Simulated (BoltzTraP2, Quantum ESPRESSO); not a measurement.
# LiF (Griceite): band edges, effective masses and transport, part 3 of 4

How do electrons and holes move in LiF (Griceite)? Find the band edges, their curvature and the transport coefficients against doping.

Quantum ESPRESSO 7.5; DFT LDA, scalar-relativistic, plane waves, PseudoDojo norm-conserving pseudopotentials.

So far. Step 2 (A first look on a coarse mesh): The cell starts stretched (-6.7 GPa), and the mesh shows a gap of 8.86 eV. Step 3 (Ground state): At this level the gap is 8.86 eV on the k-mesh of the self-consistent run, which can miss the band edges.

## Step 4: Bands over the whole zone

Transport needs the bands over the whole zone. They are solved at fixed density on 24×24×24 points, with empty bands.

Input file nscf.in:

```
&control
  verbosity = 'high'
   calculation = 'nscf'
   prefix = 'x'
   outdir = './tmp'
   pseudo_dir = './pseudo'
/
&system
  nbnd = 13
   ibrav = 0
   nat = 2
   ntyp = 2
   ecutwfc = 84.0
   occupations = 'fixed'
/
&electrons
  diago_full_acc = .true.
  diago_thr_init = 1.0d-9
   conv_thr = 1.0d-12
   mixing_beta = 0.7
   electron_maxstep = 100
/
ATOMIC_SPECIES
 Li      6.9400  Li.upf
 F      18.9984  F.upf
CELL_PARAMETERS angstrom
     0.000000000    2.014000000    2.014000000
     2.014000000    0.000000000    2.014000000
     2.014000000    2.014000000    0.000000000
ATOMIC_POSITIONS crystal
 Li     0.000000000   0.000000000   0.000000000
 F      0.500000000   0.500000000   0.500000000
K_POINTS automatic
 24 24 24 0 0 0
```

Command:

```sh
> OMP_NUM_THREADS=1 mpirun -n 8 pw.x -nk 8 -in nscf.in > nscf.out
```

What it wrote:

```text
[banner, memory and clock lines left out]
Program PWSCF v.7.5

     Atomic positions and unit cell read from directory:
     ./tmp/x.save/

     Message from routine setup:
     using ibrav=0 with symmetry is DISCOURAGED, use correct ibrav instead

     G-vector sticks info

     bravais-lattice index     =            0
     lattice parameter (alat)  =       5.3824  a.u.
     unit-cell volume          =     110.2567 (a.u.)^3
     number of atoms/cell      =            2
     number of atomic types    =            2
     number of electrons       =        10.00
     number of Kohn-Sham states=           13
     kinetic-energy cutoff     =      84.0000  Ry
     charge density cutoff     =     336.0000  Ry
     Exchange-correlation= SLA  PW   NOGX NOGC
                           (   1   4   0   0   0   0   0)

     celldm(1)=   5.382367  celldm(2)=   0.000000  celldm(3)=   0.000000
     celldm(4)=   0.000000  celldm(5)=   0.000000  celldm(6)=   0.000000

     crystal axes: (cart. coord. in units of alat)
               a(1) = (   0.000000   0.707107   0.707107 )
               a(2) = (   0.707107   0.000000   0.707107 )
               a(3) = (   0.707107   0.707107   0.000000 )

     reciprocal axes: (cart. coord. in units 2 pi/alat)
               b(1) = ( -0.707107  0.707107  0.707107 )
               b(2) = (  0.707107 -0.707107  0.707107 )
               b(3) = (  0.707107  0.707107 -0.707107 )

     PseudoPot. # 1 for Li read from file:
     ./pseudo/Li.upf
     Pseudo is Norm-conserving, Zval =  3.0
     Using radial grid of 1944 points,  4 beta functions with:
                l(1) =   0
                l(2) =   0
                l(3) =   1
                l(4) =   1

     PseudoPot. # 2 for F  read from file:
     ./pseudo/F.upf
     Pseudo is Norm-conserving + core correction, Zval =  7.0
     Using radial grid of  824 points,  5 beta functions with:
                l(1) =   0
                l(2) =   0
                l(3) =   1
                l(4) =   1
                l(5) =   2

     atomic species   valence    mass     pseudopotential
     Li                3.00     6.94000     Li( 1.00)
     F                 7.00    18.99840     F ( 1.00)

     48 Sym. Ops., with inversion, found

   Cartesian axes

     site n.     atom                  positions (alat units)
         1        Li     tau(   1) = (   0.0000000   0.0000000   0.0000000  )
         2        F      tau(   2) = (   0.7071068   0.7071068   0.7071068  )

   Crystallographic axes

     site n.     atom                  positions (cryst. coord.)
         1        Li     tau(   1) = (  0.0000000  0.0000000  0.0000000  )
         2        F      tau(   2) = (  0.5000000  0.5000000  0.5000000  )

     number of k points=   413
                       cart. coord. in units 2pi/alat
        k(    1) = (   0.0000000   0.0000000   0.0000000), wk =   0.0001447
        k(    2) = (   0.0294628   0.0294628  -0.0294628), wk =   0.0011574
        k(    3) = (   0.0589256   0.0589256  -0.0589256), wk =   0.0011574
        k(    4) = (   0.0883883   0.0883883  -0.0883883), wk =   0.0011574
        k(    5) = (   0.1178511   0.1178511  -0.1178511), wk =   0.0011574
        k(    6) = (   0.1473139   0.1473139  -0.1473139), wk =   0.0011574
        [...]

                       cryst. coord.
        k(    1) = (   0.0000000   0.0000000   0.0000000), wk =   0.0001447
        k(    2) = (   0.0000000   0.0000000   0.0416667), wk =   0.0011574
        k(    3) = (   0.0000000   0.0000000   0.0833333), wk =   0.0011574
        k(    4) = (   0.0000000   0.0000000   0.1250000), wk =   0.0011574
        k(    5) = (   0.0000000   0.0000000   0.1666667), wk =   0.0011574
        k(    6) = (  -0.0000000  -0.0000000   0.2083333), wk =   0.0011574
        [...]

     Dense  grid:    11575 G-vectors     FFT dimensions: (  32,  32,  32)

     Dynamical RAM for                 wfc:       0.28 MB

     Dynamical RAM for     wfc (w. buffer):       0.28 MB

     Dynamical RAM for           str. fact:       0.35 MB

     Dynamical RAM for           local pot:       0.00 MB

     Dynamical RAM for          nlocal pot:       0.46 MB

     Dynamical RAM for                qrad:       2.10 MB

     Dynamical RAM for          rho,v,vnew:       1.28 MB

     Dynamical RAM for           G-vectors:       0.75 MB

     Dynamical RAM for          h,s,v(r/c):       0.03 MB

     Dynamical RAM for          <psi|beta>:       0.00 MB

     Dynamical RAM for                 psi:       0.57 MB

     Dynamical RAM for                hpsi:       0.57 MB

     Dynamical RAM for      wfcinit/wfcrot:       0.57 MB

     The potential is recalculated from file :
     ./tmp/x.save/charge-density

     Starting wfcs are    6 randomized atomic wfcs +    7 random wfcs

     Band Structure Calculation
     Davidson diagonalization with overlap

     Computing kpt #:     1  of    52 on this pool

     Computing kpt #:     2  of    52 on this pool

     Computing kpt #:     3  of    52 on this pool

     Computing kpt #:     4  of    52 on this pool

     Computing kpt #:     5  of    52 on this pool

     Computing kpt #:     6  of    52 on this pool

     Computing kpt #:     7  of    52 on this pool

     Computing kpt #:     8  of    52 on this pool

     Computing kpt #:     9  of    52 on this pool

     Computing kpt #:    10  of    52 on this pool

     Computing kpt #:    11  of    52 on this pool

     Computing kpt #:    12  of    52 on this pool

     Computing kpt #:    13  of    52 on this pool

     Computing kpt #:    14  of    52 on this pool

     Computing kpt #:    15  of    52 on this pool

     Computing kpt #:    16  of    52 on this pool

[...]
Computing kpt #:    45  of    52 on this pool

     Computing kpt #:    46  of    52 on this pool

     Computing kpt #:    47  of    52 on this pool

     Computing kpt #:    48  of    52 on this pool

     Computing kpt #:    49  of    52 on this pool

     Computing kpt #:    50  of    52 on this pool

     Computing kpt #:    51  of    52 on this pool

     Computing kpt #:    52  of    52 on this pool

     ethr =  1.00E-09,  avg # of iterations = 22.7

     End of band structure calculation

          k = 0.0000 0.0000 0.0000 (  1459 PWs)   bands (ev):

   -39.1795 -19.0085   0.5007   0.5007   0.5007   9.3650  23.9981  23.9981
    23.9981  24.4892  24.4892  24.4892  27.4121

          k = 0.0295 0.0295-0.0295 (  1435 PWs)   bands (ev):

   -39.1784 -19.0015   0.4473   0.4966   0.4966   9.4178  23.0932  23.6203
    23.6203  24.8245  24.8245  24.9827  28.0215

          k = 0.0589 0.0589-0.0589 (  1435 PWs)   bands (ev):

   -39.1749 -18.9809   0.2937   0.4844   0.4844   9.5678  21.8680  23.0324
    23.0324  25.3076  25.3076  25.3607  29.4607

          k = 0.0884 0.0884-0.0884 (  1429 PWs)   bands (ev):

   -39.1695 -18.9479   0.0583   0.4653   0.4653   9.7922  20.6942  22.4053
    22.4053  25.7064  25.8207  25.8207  31.2688

     [... levels at further points cut ...]
          k =-0.7071 0.3536 0.0000 (  1448 PWs)   bands (ev):

   -39.0919 -18.3088  -1.6355  -1.6355  -0.3042  15.1702  15.1702  17.5559
    19.4546  27.5522  27.5522  34.2863  38.2642

     highest occupied, lowest unoccupied level (ev):     0.5019    9.3650

     XML data file, pseudopotentials, collected wavefunctions
```

It took 4.6 s on 8 MPI ranks of Arm Neoverse V2, shared host; peak memory 0.08 GiB.

Numbers from this step:

* gap on the band mesh: 8.863 eV

## Step 5: Locating the extrema

An extremum need not lie on a mesh point. Small steps around each candidate give slope and curvature, and a Newton step moves towards the true extremum.

Input file bands.in:

```
&control
  verbosity = 'high'
   calculation = 'bands'
   prefix = 'x'
   outdir = './tmp'
   pseudo_dir = './pseudo'
/
&system
  nbnd = 13
   ibrav = 0
   nat = 2
   ntyp = 2
   ecutwfc = 84.0
   occupations = 'fixed'
/
&electrons
  diago_full_acc = .true.
  diago_thr_init = 1.0d-9
   conv_thr = 1.0d-12
   mixing_beta = 0.7
   electron_maxstep = 100
/
ATOMIC_SPECIES
 Li      6.9400  Li.upf
 F      18.9984  F.upf
CELL_PARAMETERS angstrom
     0.000000000    2.014000000    2.014000000
     2.014000000    0.000000000    2.014000000
     2.014000000    2.014000000    0.000000000
ATOMIC_POSITIONS crystal
 Li     0.000000000   0.000000000   0.000000000
 F      0.500000000   0.500000000   0.500000000
K_POINTS crystal
 19
   0.000000000  0.041666667 -0.041666667 1
   0.000000000  0.059708863 -0.023624471 1
   0.018042196  0.041666667 -0.023624471 1
   0.018042196  0.059708863 -0.041666667 1
   0.012757759  0.054424426 -0.016151149 1
  -0.012757759  0.054424426 -0.041666667 1
   0.012757759  0.067182185 -0.028908908 1
  -0.012757759  0.041666667 -0.028908908 1
   0.025515518  0.054424426 -0.028908908 1
   0.000000000  0.028908908 -0.028908908 1
   0.000000000  0.023624471 -0.059708863 1
  -0.018042196  0.041666667 -0.059708863 1
  -0.018042196  0.023624471 -0.041666667 1
  -0.012757759  0.028908908 -0.067182185 1
   0.012757759  0.028908908 -0.041666667 1
  -0.012757759  0.016151149 -0.054424426 1
   0.012757759  0.041666667 -0.054424426 1
  -0.025515518  0.028908908 -0.054424426 1
   0.000000000  0.054424426 -0.054424426 1
```

Command:

```sh
> OMP_NUM_THREADS=1 mpirun -n 8 pw.x -nk 8 -in bands.in > bands.out
```

What it wrote:

```text
[banner, memory and clock lines left out]
Program PWSCF v.7.5

     Atomic positions and unit cell read from directory:
     ./tmp/x.save/

     Message from routine setup:
     using ibrav=0 with symmetry is DISCOURAGED, use correct ibrav instead

     G-vector sticks info

     bravais-lattice index     =            0
     lattice parameter (alat)  =       5.3824  a.u.
     unit-cell volume          =     110.2567 (a.u.)^3
     number of atoms/cell      =            2
     number of atomic types    =            2
     number of electrons       =        10.00
     number of Kohn-Sham states=           13
     kinetic-energy cutoff     =      84.0000  Ry
     charge density cutoff     =     336.0000  Ry
     Exchange-correlation= SLA  PW   NOGX NOGC
                           (   1   4   0   0   0   0   0)

     celldm(1)=   5.382367  celldm(2)=   0.000000  celldm(3)=   0.000000
     celldm(4)=   0.000000  celldm(5)=   0.000000  celldm(6)=   0.000000

     crystal axes: (cart. coord. in units of alat)
               a(1) = (   0.000000   0.707107   0.707107 )
               a(2) = (   0.707107   0.000000   0.707107 )
               a(3) = (   0.707107   0.707107   0.000000 )

     reciprocal axes: (cart. coord. in units 2 pi/alat)
               b(1) = ( -0.707107  0.707107  0.707107 )
               b(2) = (  0.707107 -0.707107  0.707107 )
               b(3) = (  0.707107  0.707107 -0.707107 )

     PseudoPot. # 1 for Li read from file:
     ./pseudo/Li.upf
     Pseudo is Norm-conserving, Zval =  3.0
     Using radial grid of 1944 points,  4 beta functions with:
                l(1) =   0
                l(2) =   0
                l(3) =   1
                l(4) =   1

     PseudoPot. # 2 for F  read from file:
     ./pseudo/F.upf
     Pseudo is Norm-conserving + core correction, Zval =  7.0
     Using radial grid of  824 points,  5 beta functions with:
                l(1) =   0
                l(2) =   0
                l(3) =   1
                l(4) =   1
                l(5) =   2

     atomic species   valence    mass     pseudopotential
     Li                3.00     6.94000     Li( 1.00)
     F                 7.00    18.99840     F ( 1.00)

     48 Sym. Ops., with inversion, found

   Cartesian axes

     site n.     atom                  positions (alat units)
         1        Li     tau(   1) = (   0.0000000   0.0000000   0.0000000  )
         2        F      tau(   2) = (   0.7071068   0.7071068   0.7071068  )

   Crystallographic axes

     site n.     atom                  positions (cryst. coord.)
         1        Li     tau(   1) = (  0.0000000  0.0000000  0.0000000  )
         2        F      tau(   2) = (  0.5000000  0.5000000  0.5000000  )

     number of k points=    19
                       cart. coord. in units 2pi/alat
        k(    1) = (  -0.0000000  -0.0589256   0.0589256), wk =   0.1052632
        k(    2) = (   0.0255155  -0.0589256   0.0589256), wk =   0.1052632
        k(    3) = (  -0.0000000  -0.0334100   0.0589256), wk =   0.1052632
        k(    4) = (   0.0000000  -0.0589256   0.0844411), wk =   0.1052632
        k(    5) = (   0.0180422  -0.0408834   0.0589256), wk =   0.1052632
        k(    6) = (   0.0180422  -0.0769678   0.0589256), wk =   0.1052632
        [...]

                       cryst. coord.
        k(    1) = (  -0.0000000   0.0416667  -0.0416667), wk =   0.1052632
        k(    2) = (   0.0000000   0.0597089  -0.0236245), wk =   0.1052632
        k(    3) = (   0.0180422   0.0416667  -0.0236245), wk =   0.1052632
        k(    4) = (   0.0180422   0.0597089  -0.0416667), wk =   0.1052632
        k(    5) = (   0.0127578   0.0544244  -0.0161511), wk =   0.1052632
        k(    6) = (  -0.0127578   0.0544244  -0.0416667), wk =   0.1052632
        [...]

     Dense  grid:    11575 G-vectors     FFT dimensions: (  32,  32,  32)

     Dynamical RAM for                 wfc:       0.28 MB

     Dynamical RAM for     wfc (w. buffer):       0.28 MB

     Dynamical RAM for           str. fact:       0.35 MB

     Dynamical RAM for           local pot:       0.00 MB

     Dynamical RAM for          nlocal pot:       0.46 MB

     Dynamical RAM for                qrad:       2.10 MB

     Dynamical RAM for          rho,v,vnew:       1.28 MB

     Dynamical RAM for           G-vectors:       0.75 MB

     Dynamical RAM for          h,s,v(r/c):       0.03 MB

     Dynamical RAM for          <psi|beta>:       0.00 MB

     Dynamical RAM for                 psi:       0.57 MB

     Dynamical RAM for                hpsi:       0.57 MB

     Dynamical RAM for      wfcinit/wfcrot:       0.57 MB

     The potential is recalculated from file :
     ./tmp/x.save/charge-density

     Starting wfcs are    6 randomized atomic wfcs +    7 random wfcs

     Band Structure Calculation
     Davidson diagonalization with overlap

     Computing kpt #:     1  of     3 on this pool

     Computing kpt #:     2  of     3 on this pool

     Computing kpt #:     3  of     3 on this pool

     ethr =  1.00E-09,  avg # of iterations = 17.3

     End of band structure calculation

          k =-0.0000-0.0589 0.0589 (  1439 PWs)   bands (ev):

   -39.1765 -18.9900   0.3735   0.4641   0.5019   9.5037  22.4792  22.8611
    23.5721  24.6172  25.0360  25.8049  28.8286

          k = 0.0255-0.0589 0.0589 (  1437 PWs)   bands (ev):

   -39.1762 -18.9883   0.3550   0.4714   0.4986   9.5158  22.2993  22.9606
    23.4272  24.7904  25.0895  25.7003  28.9617

          k =-0.0000-0.0334 0.0589 (  1441 PWs)   bands (ev):

   -39.1775 -18.9962   0.4204   0.4766   0.4966   9.4579  22.8933  23.1060
    23.6891  24.2841  25.2019  25.5228  28.3875

          k = 0.0000-0.0589 0.0844 (  1439 PWs)   bands (ev):

   -39.1749 -18.9803   0.3141   0.4448   0.4972   9.5746  22.0670  22.5863
    23.3565  24.3760  25.4237  26.1947  29.3952

     [... levels at further points cut ...]
          k =-0.0000-0.0770 0.0770 (  1439 PWs)   bands (ev):

   -39.1743 -18.9771   0.2887   0.4379   0.5023   9.5972  21.8890  22.4942
    23.3093  24.7075  25.1656  26.2942  29.6025

     XML data file, pseudopotentials, collected wavefunctions
```

The job ended after 0.91 s (8 MPI ranks; peak memory 0.09 GiB).

## Step 6: Locating the extrema

Input file bands.in:

```
&control
  verbosity = 'high'
   calculation = 'bands'
   prefix = 'x'
   outdir = './tmp'
   pseudo_dir = './pseudo'
/
&system
  nbnd = 13
   ibrav = 0
   nat = 2
   ntyp = 2
   ecutwfc = 84.0
   occupations = 'fixed'
/
&electrons
  diago_full_acc = .true.
  diago_thr_init = 1.0d-9
   conv_thr = 1.0d-12
   mixing_beta = 0.7
   electron_maxstep = 100
/
ATOMIC_SPECIES
 Li      6.9400  Li.upf
 F      18.9984  F.upf
CELL_PARAMETERS angstrom
     0.000000000    2.014000000    2.014000000
     2.014000000    0.000000000    2.014000000
     2.014000000    2.014000000    0.000000000
ATOMIC_POSITIONS crystal
 Li     0.000000000   0.000000000   0.000000000
 F      0.500000000   0.500000000   0.500000000
K_POINTS crystal
 19
   0.000000000  0.047370362 -0.047370362 1
   0.000000000  0.053384428 -0.041356297 1
   0.006014065  0.047370362 -0.041356297 1
   0.006014065  0.053384428 -0.047370362 1
   0.004252586  0.051622949 -0.038865190 1
  -0.004252586  0.051622949 -0.047370362 1
   0.004252586  0.055875535 -0.043117776 1
  -0.004252586  0.047370362 -0.043117776 1
   0.008505173  0.051622949 -0.043117776 1
   0.000000000  0.043117776 -0.043117776 1
   0.000000000  0.041356297 -0.053384428 1
  -0.006014065  0.047370362 -0.053384428 1
  -0.006014065  0.041356297 -0.047370362 1
  -0.004252586  0.043117776 -0.055875535 1
   0.004252586  0.043117776 -0.047370362 1
  -0.004252586  0.038865190 -0.051622949 1
   0.004252586  0.047370362 -0.051622949 1
  -0.008505173  0.043117776 -0.051622949 1
   0.000000000  0.051622949 -0.051622949 1
```

What it wrote:

```text
[banner, memory and clock lines left out]
Program PWSCF v.7.5

     Atomic positions and unit cell read from directory:
     ./tmp/x.save/

     Message from routine setup:
     using ibrav=0 with symmetry is DISCOURAGED, use correct ibrav instead

     G-vector sticks info

     bravais-lattice index     =            0
     lattice parameter (alat)  =       5.3824  a.u.
     unit-cell volume          =     110.2567 (a.u.)^3
     number of atoms/cell      =            2
     number of atomic types    =            2
     number of electrons       =        10.00
[...]
k =-0.0000-0.0585 0.0670 (  1441 PWs)   bands (ev):

   -39.1760 -18.9874   0.3570   0.4589   0.5014   9.5225  22.3551  22.7800
    23.5162  24.5844  25.1125  25.9130  28.9883

          k = 0.0000-0.0670 0.0755 (  1441 PWs)   bands (ev):

   -39.1750 -18.9814   0.3174   0.4468   0.5016   9.5660  22.0766  22.6069
    23.3933  24.6259  25.1744  26.1431  29.3510

     [... levels at further points cut ...]
          k =-0.0000-0.0730 0.0730 (  1439 PWs)   bands (ev):

   -39.1748 -18.9802   0.3089   0.4443   0.5022   9.5749  22.0184  22.5730
    23.3706  24.6856  25.1373  26.1861  29.4254

     XML data file, pseudopotentials, collected wavefunctions
```

The job ended after 0.91 s (8 MPI ranks; peak memory 0.09 GiB).

[end of part 3 of 4]

[Launcher and loader lines and one remark on files are left out of these logs.]

[Logs are printed without paths, hosts, clocks, repeated set-up lines and the standing remarks that a program may print on its own settings, such as how far it seeks lower states.]

[Hosts, paths, dates, database ids (printed as entryN), source tags and the programs' standing remarks are cut or masked in the printed files.]
